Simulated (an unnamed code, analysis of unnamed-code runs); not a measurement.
# Li2O (Fm-3m): V_O (F centre), q = +1

Wanted: the geometry of V_O (F centre) at charge +1 in Li2O (Fm-3m), and the states that it brings. We take a cell of 96 host atoms with 1 O taken out.

Main program and level: unnamed code; plane-wave PAW DFT, r2SCAN; relaxation and single points of a defect supercell at fixed charge in a uniform background.

## (1) Set-up

The cell holds 95 atoms: 64 Li and 31 O. Cell: a = 9.146 Å, b = 9.146 Å, c = 9.146 Å, α = 90.0°, β = 90.0°, γ = 90.0°. It derives from Li2O (space group Fm-3m). Nearest the centre at fractional (0.500, 0.500, 0.500): Li4 at 1.98 Å, Li20 at 1.98 Å, Li31 at 1.98 Å, Li39 at 1.98 Å, Li54 at 1.98 Å, Li62 at 1.98 Å, Li89 at 1.98 Å, Li73 at 1.98 Å. The cell carries charge +1.

Screening for the image-charge correction: ε∞ = 2.93, ε0 = 6.74, computed on the host (DFPT, PBEsol, on the LDA cell), and a cell off the functional's own equilibrium shifts the ionic part.

The cell's shortest repeat is 9.1 Å.

The total moment is held at 1 μB.

## (2) Geometry, r2SCAN

Each atom starts 0.05 Å or so off its site in a random direction: a symmetric start keeps its symmetry, and would miss off-centre moves and Jahn–Teller distortions. Forces are taken at the zone centre alone. The cell holds 1 electron fewer than the neutral one, with a uniform background that keeps it neutral on the whole. The electron count is odd, so at least one spin is unpaired; this run locks the moment at 1 μB.

Contents of qp1_M1.relax_smeared/input.yaml:

```yaml
crystal:
  lattice:
    - [4.57281668, 0.0, 0.0]
    - [0.0, 4.57281668, 0.0]
    - [0.0, 0.0, 4.57281668]
  atoms:
    - { symbol: Li, position: [0.25, 0.25, 0.75] }
    - { symbol: Li, position: [0.25, 0.75, 0.25] }
    - { symbol: Li, position: [0.75, 0.25, 0.25] }
    - { symbol: Li, position: [0.75, 0.75, 0.75] }
    - { symbol: Li, position: [0.25, 0.25, 0.25] }
    - { symbol: Li, position: [0.25, 0.75, 0.75] }
    - { symbol: Li, position: [0.75, 0.25, 0.75] }
    - { symbol: Li, position: [0.75, 0.75, 0.25] }
    - { symbol: O, position: [0.0, 0.0, 0.0] }
    - { symbol: O, position: [0.0, 0.5, 0.5] }
    - { symbol: O, position: [0.5, 0.0, 0.5] }
    - { symbol: O, position: [0.5, 0.5, 0.0] }
  supercell: [2, 2, 2]
  defects: [{ vacancy: 92 }]
total_charge: 1
basis:
  ecutwfc: 500
  xc_grid: 2
hamiltonian:
  xc: r2scan
kpoints:
  mp_grid: { grid: [1, 1, 1] }
magnetization:
  spin_polarized: true
  initial_magnetization: 1
  spin_locking: { lock_magnetization: hard }
scf:
  occupations: { method: fermi_dirac, width: 0.01 }
  max_iter: 100
output:
  forces: true
  charged_corrections: { epsilon: 2.93, static_epsilon: 6.74 }
relax:
  f_tol: 0.01
  max_steps: 80
  random_displacement: { amplitude: 0.05, seed: 7 }
checkpoint:
  write: "../qp1_M1.relax_smeared.run"
  compress: false
  write_wavefunctions: true
  write_every: 100000
```

Run with:

```sh
$ dft run input.yaml --threads 4 --pin off --max-ram 7536MiB --backend cpu --events-out ev --progress --plain --runs-dir out
```

Numbers of over 12 decimals in the logs are rounded to 6 here.

Output:

```text
[... repeated set-up lines and file paths are left out, and long positions are rounded to six places ...]
Warning: This run holds its total moment fixed (magnetization.spin_locking.lock_magnetization: hard) and mixes its density by anderson or broyden (scf.mixing.algorithm, typed or taken by auto). [...]
Engine: dft, x86_64-unknown-linux-gnu
Pseudopotentials: kind: paw
Pseudopotential: Li, paw, valence charge 3, recommended cutoff 500 eV (meta_gga), Li.paw
Pseudopotential: O, paw, valence charge 6, recommended cutoff 500 eV (meta_gga), O.paw
Functional definition: r2SCAN
  parameter k0 = 0.174
  parameter k1 = 0.065
  parameter a1 = 4.9479
  exchange = r2scan_x(k0 = k0, k1 = k1, a1 = a1)
  correlation = r2scan_c
Crystal: 95 atoms, lattice volume = 764.965 Å³
Basis set: ecut = 500 eV, 19549 PW (Γ), exchange–correlation on 144×144×144 points (8 copies of the dense FFT grid, shifted against one another)
Bands: 284, of which v1, the nominal top of the filled ones, is band 189 counted from 1 (188 counted from 0)
Symmetry: 1 space group operations
k-points: 1
Non-local potential: Li, projectors of the file, l = 0: 3, l = 1: 2, l = 2: 1
Non-local potential: O, projectors of the file, l = 0: 2, l = 1: 2, l = 2: 1
PAW form: soft (Blöchl's): semilocal exchange-correlation on the pseudo side does not see the compensation charge
PAW frozen core: O, regenerated for the run's functional (the file was generated under x = pbe(κ = 0.804, μ = 0.219515), c = pbe(β = 0.066725))
PAW one-centre angular grid: Li, 302 points (default); XC on 327 of its mesh's 2665 points in the sphere
PAW one-centre angular grid: O, 302 points (default); XC on 160 Gauss nodes
Initial density: superposition of atomic densities (chi_scale 0.1, normalization cell, long waves kept (reshape's long-wave potential 0.42 eV rms))
Starting moments: Σ|m| = 1 μB on 95 of 95 sites
Initial wavefunctions: pseudopotential atomic-orbital guess
Functional: x = r2scan, c = r2scan; τ floored in thin density (d = 2e-4 eV/Å³)
SCF iter   1: F=—  HF=-30848.795685 eV  |F-HF|=—  |Δ(HF+E_count)|=         —  Δρ=2.77e-2 (↑2.54e-2 ↓2.77e-2)  dr2=1.76e1  dr2_τ=6.56e-1  dr2_m=7.47e-2  M=1.000 μB ∫|m|=1.020 μB  β_m=1.20  ethr=3.10e-3  ⟨swp⟩=6.0  Hψ=2469  notcnv=0  defer=82
preconditioner: auto → Resta (q_TF=auto, 2.425 Å⁻¹)  ε∞=2.7  [insulator: Δε(μ)=1.621 eV  Ē_g=16.430 eV  σ=0.010 eV  W_gap=1.00  n_scr=178 (ndim 8)  ℏωp=21.2 eV  f_vac=0.000  D(μ)=0.00/eV (n_scr^D=0)  ε∞_Penn≈2.7]
spin=Collinear: Resta preconditioning applied to the charge; magnetization (m = ρ↑ − ρ↓) channel mixes plain (no charge-response kernel on spin).
SCF iter   2: F=—  HF=-30856.007773 eV  |F-HF|=—  |Δ(HF+E_count)|=    7.21e0  Δρ=1.98e-2 (↑1.98e-2 ↓1.94e-2)  dr2=9.29e0  dr2_τ=9.77e-2  dr2_m=1.27e-3  M=1.000 μB ∫|m|=1.057 μB  β_m=1.20  ethr=3.10e-3  ⟨swp⟩=2.0  Hψ=670  notcnv=0  defer=176  κ⁻¹=1.0e0(r=1)
SCF iter   3: F=—  HF=-30859.800727 eV  |F-HF|=—  |Δ(HF+E_count)|=    3.79e0  Δρ=1.01e-2 (↑9.36e-3 ↓1.01e-2)  dr2=2.06e0  dr2_τ=3.23e-2  dr2_m=4.04e-3  M=1.000 μB ∫|m|=1.078 μB  β_m=1.20  ethr=2.46e-3  ⟨swp⟩=2.5  Hψ=661  notcnv=0  defer=177  κ⁻¹=1.5e-1(r=2)
SCF iter   4: F=—  HF=-30860.988500 eV  |F-HF|=—  |Δ(HF+E_count)|=    1.19e0  Δρ=3.38e-3 (↑3.38e-3 ↓3.09e-3)  dr2=2.54e-1  dr2_τ=4.67e-3  dr2_m=1.25e-3  M=1.000 μB ∫|m|=1.084 μB  β_m=1.20  ethr=5.46e-4  ⟨swp⟩=3.0  Hψ=586  notcnv=0  defer=177  κ⁻¹=3.5e-2(r=3)
SCF iter   5: F=—  HF=-30861.097243 eV  |F-HF|=—  |Δ(HF+E_count)|=   1.09e-1  Δρ=1.67e-3 (↑1.67e-3 ↓1.45e-3)  dr2=3.54e-2  dr2_τ=6.65e-4  dr2_m=4.02e-4  M=1.000 μB ∫|m|=1.055 μB  β_m=1.20  ethr=6.74e-5  ⟨swp⟩=2.5  Hψ=632  notcnv=0  defer=177  κ⁻¹=3.2e-3(r=4)
SCF iter   6: F=—  HF=-30861.122102 eV  |F-HF|=—  |Δ(HF+E_count)|=   2.49e-2  Δρ=1.03e-3 (↑8.94e-4 ↓1.03e-3)  dr2=1.30e-2  dr2_τ=2.62e-4  dr2_m=1.21e-4  M=1.000 μB ∫|m|=1.056 μB  β_m=1.20  ethr=9.38e-6  ⟨swp⟩=2.5  Hψ=588  notcnv=0  defer=177  κ⁻¹=9.1e-4(r=5)
SCF iter   7: F=—  HF=-30861.132423 eV  |F-HF|=—  |Δ(HF+E_count)|=   1.03e-2  Δρ=1.54e-4 (↑1.37e-4 ↓1.54e-4)  dr2=3.28e-4  dr2_τ=9.60e-6  dr2_m=1.15e-5  M=1.000 μB ∫|m|=1.056 μB  β_m=1.20  ethr=3.45e-6  ⟨swp⟩=2.5  Hψ=600  notcnv=0  defer=177  κ⁻¹=7.0e-5(r=6)
SCF iter   8: F=—  HF=-30861.133325 eV  |F-HF|=—  |Δ(HF+E_count)|=   9.02e-4  Δρ=9.50e-5 (↑9.50e-5 ↓9.27e-5)  dr2=1.33e-4  dr2_τ=3.51e-6  dr2_m=6.19e-7  M=1.000 μB ∫|m|=1.054 μB  β_m=1.20  ethr=8.69e-8  ⟨swp⟩=2.0  Hψ=680  notcnv=0  defer=177  κ⁻¹=7.3e-6(r=7)
SCF iter   9: F=—  HF=-30861.133370 eV  |F-HF|=—  |Δ(HF+E_count)|=   4.50e-5  Δρ=2.95e-5 (↑2.95e-5 ↓2.92e-5)  dr2=1.11e-5  dr2_τ=3.92e-7  dr2_m=5.47e-7  M=1.000 μB ∫|m|=1.054 μB  β_m=1.20  ethr=3.53e-8  ⟨swp⟩=2.0  Hψ=781  notcnv=0  defer=177  κ⁻¹=2.1e-6(r=8)
SCF iter  10: F=—  HF=-30861.133382 eV  |F-HF|=—  |Δ(HF+E_count)|=   1.22e-5  Δρ=1.10e-5 (↑9.97e-6 ↓1.10e-5)  dr2=1.81e-6  dr2_τ=5.82e-8  dr2_m=6.30e-8  M=1.000 μB ∫|m|=1.054 μB  β_m=1.20  ethr=6.63e-10  ⟨swp⟩=3.0  Hψ=1330  notcnv=0  κ⁻¹=3.9e-7(r=8)
SCF iter  11: F=-30861.133383 eV  HF=-30861.133383 eV  |F-HF|=3.59e-7  |Δ(HF+E_count)|=   9.13e-7  Δρ=6.03e-6 (↑6.03e-6 ↓5.85e-6)  dr2=6.23e-7  dr2_τ=1.78e-8  dr2_m=9.36e-9  M=1.000 μB ∫|m|=1.054 μB  ethr=4.81e-10  ⟨swp⟩=3.0  Hψ=1010  notcnv=0
SCF 1 converged in 11 iterations: F = -30861.133383 eV  dr2 = 6.23e-7
  greatest PAW one-centre occupation: 0.999 electrons in one spin orbital (limit 2), on the Li atom at site 6 (counted from 0), in its partial waves of l = 0
relax step   1: F+E_penalty+E_count = -30861.13338297 eV  Δ(F+E_penalty+E_count) = +0.000e0 eV  max|allowed force component| = 1.070e0 eV/Å  Δτ_max = 0.0000 Å  (11 SCF iters, dr2 threshold 2.50e-6 eV, accepted)
[... the SCF cycles and remarks between the steps are left out from here to the last step ...]
relax step   2: F+E_penalty+E_count = -30862.39855622 eV  Δ(F+E_penalty+E_count) = -1.265e0 eV  max|allowed force component| = 5.184e-1 eV/Å  Δτ_max = 0.1209 Å  (7 SCF iters, dr2 threshold 7.15e-5 eV, accepted)
relax step   3: F+E_penalty+E_count = -30862.82207043 eV  Δ(F+E_penalty+E_count) = -4.235e-1 eV  max|allowed force component| = 2.931e-2 eV/Å  Δτ_max = 0.0873 Å  (7 SCF iters, dr2 threshold 1.68e-5 eV, accepted)
SCF iter   1: F=—  HF=-30862.822532 eV  |F-HF|=—  |Δ(HF+E_count)|=         —  Δρ=2.18e-4 (↑1.96e-4 ↓2.18e-4)  dr2=6.62e-4  dr2_τ=6.48e-4  dr2_m=2.71e-6  M=1.000 μB ∫|m|=1.041 μB  β_m=1.20  ethr=3.12e-6  ⟨swp⟩=5.5  Hψ=1434  notcnv=0  defer=180
SCF iter   2: F=—  HF=-30862.822626 eV  |F-HF|=—  |Δ(HF+E_count)|=   9.37e-5  Δρ=1.47e-4 (↑1.46e-4 ↓1.47e-4)  dr2=3.37e-4  dr2_τ=8.98e-6  dr2_m=6.34e-8  M=1.000 μB ∫|m|=1.041 μB  β_m=1.20  ethr=1.76e-7  ⟨swp⟩=2.0  Hψ=940  notcnv=0  defer=180  κ⁻¹=1.0e0(r=1)
SCF iter   3: F=—  HF=-30862.822747 eV  |F-HF|=—  |Δ(HF+E_count)|=   1.21e-4  Δρ=7.52e-5 (↑7.52e-5 ↓7.52e-5)  dr2=9.21e-5  dr2_τ=2.07e-6  dr2_m=1.17e-7  M=1.000 μB ∫|m|=1.041 μB  β_m=1.20  ethr=8.95e-8  ⟨swp⟩=2.0  Hψ=479  notcnv=0  defer=180  κ⁻¹=1.1e-1(r=2)
SCF iter   4: F=—  HF=-30862.823545 eV  |F-HF|=—  |Δ(HF+E_count)|=   7.98e-4  Δρ=1.46e-5 (↑1.46e-5 ↓1.36e-5)  dr2=4.78e-6  dr2_τ=6.03e-8  dr2_m=3.69e-8  M=1.000 μB ∫|m|=1.041 μB  β_m=1.20  ethr=2.44e-8  ⟨swp⟩=2.0  Hψ=576  notcnv=0  defer=180  κ⁻¹=4.9e-3(r=3)
SCF iter   5: F=—  HF=-30862.823544 eV  |F-HF|=—  |Δ(HF+E_count)|=   9.84e-7  Δρ=6.86e-6 (↑6.75e-6 ↓6.86e-6)  dr2=8.90e-7  dr2_τ=1.90e-8  dr2_m=2.19e-8  M=1.000 μB ∫|m|=1.041 μB  β_m=1.20  ethr=1.27e-9  ⟨swp⟩=2.5  Hψ=607  notcnv=0  defer=180  κ⁻¹=1.0e-3(r=4)
SCF iter   6: F=—  HF=-30862.823544 eV  |F-HF|=—  |Δ(HF+E_count)|=   1.51e-8  Δρ=4.37e-6 (↑4.24e-6 ↓4.37e-6)  dr2=3.63e-7  dr2_τ=8.92e-9  dr2_m=3.81e-9  M=1.000 μB ∫|m|=1.041 μB  β_m=1.20  ethr=2.36e-10  ⟨swp⟩=2.0  Hψ=482  notcnv=0  defer=180  κ⁻¹=2.0e-4(r=5)
SCF iter   7: F=-30862.823544 eV  HF=-30862.823544 eV  |F-HF|=2.54e-8  |Δ(HF+E_count)|=   9.40e-8  Δρ=1.36e-6 (↑1.36e-6 ↓1.34e-6)  dr2=2.46e-8  dr2_τ=1.09e-9  dr2_m=1.71e-10  M=1.000 μB ∫|m|=1.041 μB  ethr=2.65e-11  ⟨swp⟩=1.5  Hψ=1342  notcnv=0
SCF 4 converged in 7 iterations: F = -30862.823544 eV  dr2 = 2.46e-8
relax step   4: F+E_penalty+E_count = -30862.82354374 eV  Δ(F+E_penalty+E_count) = -1.473e-3 eV  max|allowed force component| = 1.348e-3 eV/Å  Δτ_max = 0.0084 Å  (7 SCF iters, accepted)
NSCF: frozen V_eff on 1 k-points
the band table was solved once a step of the walk had ended and its energy, with any forces and stress, was formed, with the checks that follow a solve (2537 applications of the Hamiltonian). They found nothing against the state; [...]
iter 1 solved again at ethr=6.55e-12 eV; its pass at ethr=3.10e-3 eV (dr2=2.47e-8 eV) is discarded
SCF iter   1: F=—  HF=-30862.823544 eV  |F-HF|=—  |Δ(HF+E_count)|=         —  Δρ=1.36e-6 (↑1.36e-6 ↓1.34e-6)  dr2=2.46e-8  dr2_τ=1.09e-9  dr2_m=1.71e-10  M=1.000 μB ∫|m|=1.041 μB  β_m=1.20  ethr=6.55e-12  ⟨swp⟩=1.0  Hψ=1568  notcnv=0
SCF iter   2: F=-30862.823544 eV  HF=-30862.823544 eV  |F-HF|=1.42e-8  |Δ(HF+E_count)|=   1.34e-8  Δρ=9.89e-7 (↑9.89e-7 ↓9.89e-7)  dr2=1.39e-8  dr2_τ=5.05e-10  dr2_m=6.38e-12  M=1.000 μB ∫|m|=1.041 μB  ethr=6.54e-12  ⟨swp⟩=3.0  Hψ=955  notcnv=0
SCF 5 converged in 2 iterations: F = -30862.823544 eV  dr2 = 1.39e-8
NSCF: frozen V_eff on 1 k-points
the band table was solved once a step of the walk had ended and its energy, with any forces and stress, was formed, with the checks that follow a solve (1792 applications of the Hamiltonian). They found nothing against the state; [...]
SCF converged after 2 iterations
Stability not checked: this state was not tested for a lower state beside it, because the mixer in use, unlike msr1, does not test its closes by its own steps (another_mixer; see scf.mixing.algorithm and scf.lower_state_search)
Magnetization: 1.0000 μB (189.0000 up, 188.0000 down)
Absolute magnetization: 1.0413 μB (∫|ρ↑−ρ↓|, with the PAW one-centre terms)
Spin contamination: 0.0016 ħ² per cell (⟨S²⟩ above its minimum at these occupations)
Per-site moments (μB) at R_I (Å): [(0.000270049, 0.815717), (0.000269982, 0.815710), (0.000269777, 0.815714), [... 92 left out ...]
Free energy (F): -30862.823544 eV
Harris-Foulkes:  -30862.823544 eV  (|F-HF|=1.42e-8)
Internal energy: -30862.823544 eV  (E = F + TS)
E sigma→0 (E₀):  -30862.823544 eV
Fermi energy:    5.278031 (↑ 6.450851, ↓ 4.388467) eV
--- Per-component energies (eV) ---
  E_band       = -5854.051298
  E_kinetic    = 7002.486146
  E_local      = -18208.850674  (includes V_loc(G=0)·N_el)
  E_nonlocal   = -647.609477
  E_hartree    = 6116.137137
  E_xc         = -3016.900164
  E_vxc        = -4344.944087  (∫ρ·V_xc dr)
  E_paw        = -6360.614428  (= ΣΔE_a)
  E_vpaw       = -2169.104329  (= ΣTr[D̂ρ^β])
  E_aug_tail   = 0.027806  (compensation charges beyond the density's cutoff)
  E_vtau       = 281.668656  (kinetic-family band-sum trace: ∫τ·v_τ [+ j·A + Jᵃ·Aᵃ] dr)
  E_ewald      = -15746.509721
  E_core_change = -0.990168  (= ΣΔE_core)
  E_smearing   = -0.000000  (= −TS)
  E_closure    = -0.000000  (closes the sum)
  E_deformation_potential = 17.727878  (in the stress; not in F)
  Σ components = -30862.823544   (vs F -30862.823544, Δ=0.00e0)
--- Forces (eV/Å), atoms counted from 1 ---
  atom   1  Li    -0.00030477    -0.00030863    -0.00022344
  atom   2  Li    -0.00023278     0.00027166    -0.00044098
  [... 1 atom left out ...]
  atom   4  Li     0.00049561     0.00051932     0.00088448
  [... 15 atoms left out ...]
  atom  20  Li     0.00039790     0.00045143    -0.00105437
  [... 10 atoms left out ...]
  atom  31  Li     0.00069917    -0.00115812     0.00098674
  [... 7 atoms left out ...]
  atom  39  Li     0.00006090    -0.00062958    -0.00079257
  [... 7 atoms left out ...]
  atom  47  O      0.00002462     0.00026996    -0.00028962
  [... 6 atoms left out ...]
  atom  54  Li    -0.00098368     0.00103327     0.00100511
  [... 3 atoms left out ...]
  atom  58  O     -0.00039612    -0.00021201    -0.00057817
  [... 3 atoms left out ...]
  atom  62  Li    -0.00103473     0.00104713    -0.00106544
  [... 10 atoms left out ...]
  atom  73  Li    -0.00079039    -0.00053292     0.00030783
  [... 15 atoms left out ...]
  atom  89  Li    -0.00063219    -0.00049177    -0.00111778
  [... 6 atoms left out ...]
  max |Σ_I F_I| component: 2.52e-2 eV/Å
--- Charged-cell corrections in eV (Makov–Payne, q = +1.000 e, ε = 6.740) ---
  F (periodic)     = -30862.823544  (uncorrected; the corrections below are reported, never added to it)
  E_corr1          = +0.331400  (monopole, q²α_M/2εL)
  F Makov-Payne    = -30862.492143  (F + E_corr1; no measured alignment; for a localised charge, not one spread in a band: unchecked)
  no potential alignment in this run, which stands beside a crystal: run the host's input off dft write-host-input, and read the two finished runs by dft place-levels (neither reads a slab, a wire or a sheet, whose cell leaves a vacuum)
--- Band table (eV) ---
  k-point 0 ↑: bands = ["-41.6440", "-41.6094", "-41.6092", "-41.6091", [... 276 left out ...] "17.4075", "17.4076", "17.4077", "17.4274"]
  k-point 0 ↓: bands = ["-41.6226", "-41.5887", "-41.5885", "-41.5884", [... 276 left out ...] "17.4032", "17.4033", "17.4034", "17.4298"]
--- Relaxed structure (4 steps of the walk, 4 accepted, 0 SCFs on fresh bases) ---
  F+E_penalty+E_count = -30862.82354374 eV   max|allowed force component| = 1.348e-3 eV/Å
  atoms:
    - { symbol: Li, position: [0.125031, 0.124328, 0.374680] }
    - { symbol: Li, position: [0.125019, 0.374426, 0.124574] }
    [... 1 atom left out ...]
    - { symbol: Li, position: [0.364665, 0.363944, 0.364182] }
    [... 15 atoms left out ...]
    - { symbol: Li, position: [0.364672, 0.363941, 0.635752] }
    [... 10 atoms left out ...]
    - { symbol: Li, position: [0.364636, 0.635513, 0.364163] }
    [... 7 atoms left out ...]
    - { symbol: Li, position: [0.364676, 0.635496, 0.635740] }
    [... 7 atoms left out ...]
    - { symbol: O, position: [0.251327, 0.499720, 0.749081] }
    [... 6 atoms left out ...]
    - { symbol: Li, position: [0.636227, 0.363900, 0.364173] }
    [... 3 atoms left out ...]
    - { symbol: O, position: [0.500430, 0.250606, 0.250865] }
    [... 3 atoms left out ...]
    - { symbol: Li, position: [0.636236, 0.363910, 0.635752] }
    [... 10 atoms left out ...]
    - { symbol: Li, position: [0.636195, 0.635464, 0.364206] }
    [... 15 atoms left out ...]
    - { symbol: Li, position: [0.636224, 0.635485, 0.635772] }
    [... 6 atoms left out ...]
```

It took 79 s on 4 threads of Intel Xeon Platinum 8375C at 2.90GHz (Ice Lake), shared host; peak memory 2.1 GiB.

Relaxation path:

```
step  energy less that of the first step (eV)  largest force component (eV/Å)
   1                                   0.0000                          1.0699
   2                                  -1.2652                          0.5184
   3                                  -1.6887                          0.0293
   4                                  -1.6902                          0.0013
```

The atoms that moved most (Å, from the sites as typed, ahead of the random displacement, the mean shift of all atoms taken out):

```
atom      dx      dy      dz  length
Li54   0.099  -0.099  -0.099   0.171
Li62   0.099  -0.099   0.099   0.171
Li31  -0.099   0.099  -0.099   0.171
Li89   0.099   0.099   0.099   0.171
 Li4  -0.098  -0.099  -0.099   0.171
Li20  -0.098  -0.099   0.099   0.171
Li39  -0.098   0.099   0.099   0.171
Li73   0.099   0.098  -0.098   0.170
```

The largest force component ends at 0.0013 eV/Å, within the tolerance of 0.01 eV/Å. The energy fell by 1.69 eV, counted from the randomly displaced start.

Neighbours of the ideal centre at the end:

```
atom  distance (Å)
Li39         2.147
Li31         2.148
Li20         2.150
 Li4         2.150
Li73         2.151
Li89         2.152
Li62         2.155
Li54         2.155
```

(Part 1 of 2 ends here.)

[Logs are printed without paths, hosts, clocks, repeated set-up lines and the standing remarks that a program may print on its own settings, such as how far it seeks lower states.]

[Hosts, paths, dates, database ids (printed as entryN), source tags and the programs' standing remarks are cut or masked in the printed files.]

[A defect's name tells the site on which it was built; relaxed atoms can leave that site.]

[For some hosts the program warned that the k-mesh of the response run may be too coarse for force constants and the static dielectric constant; such warnings are not shown here.]
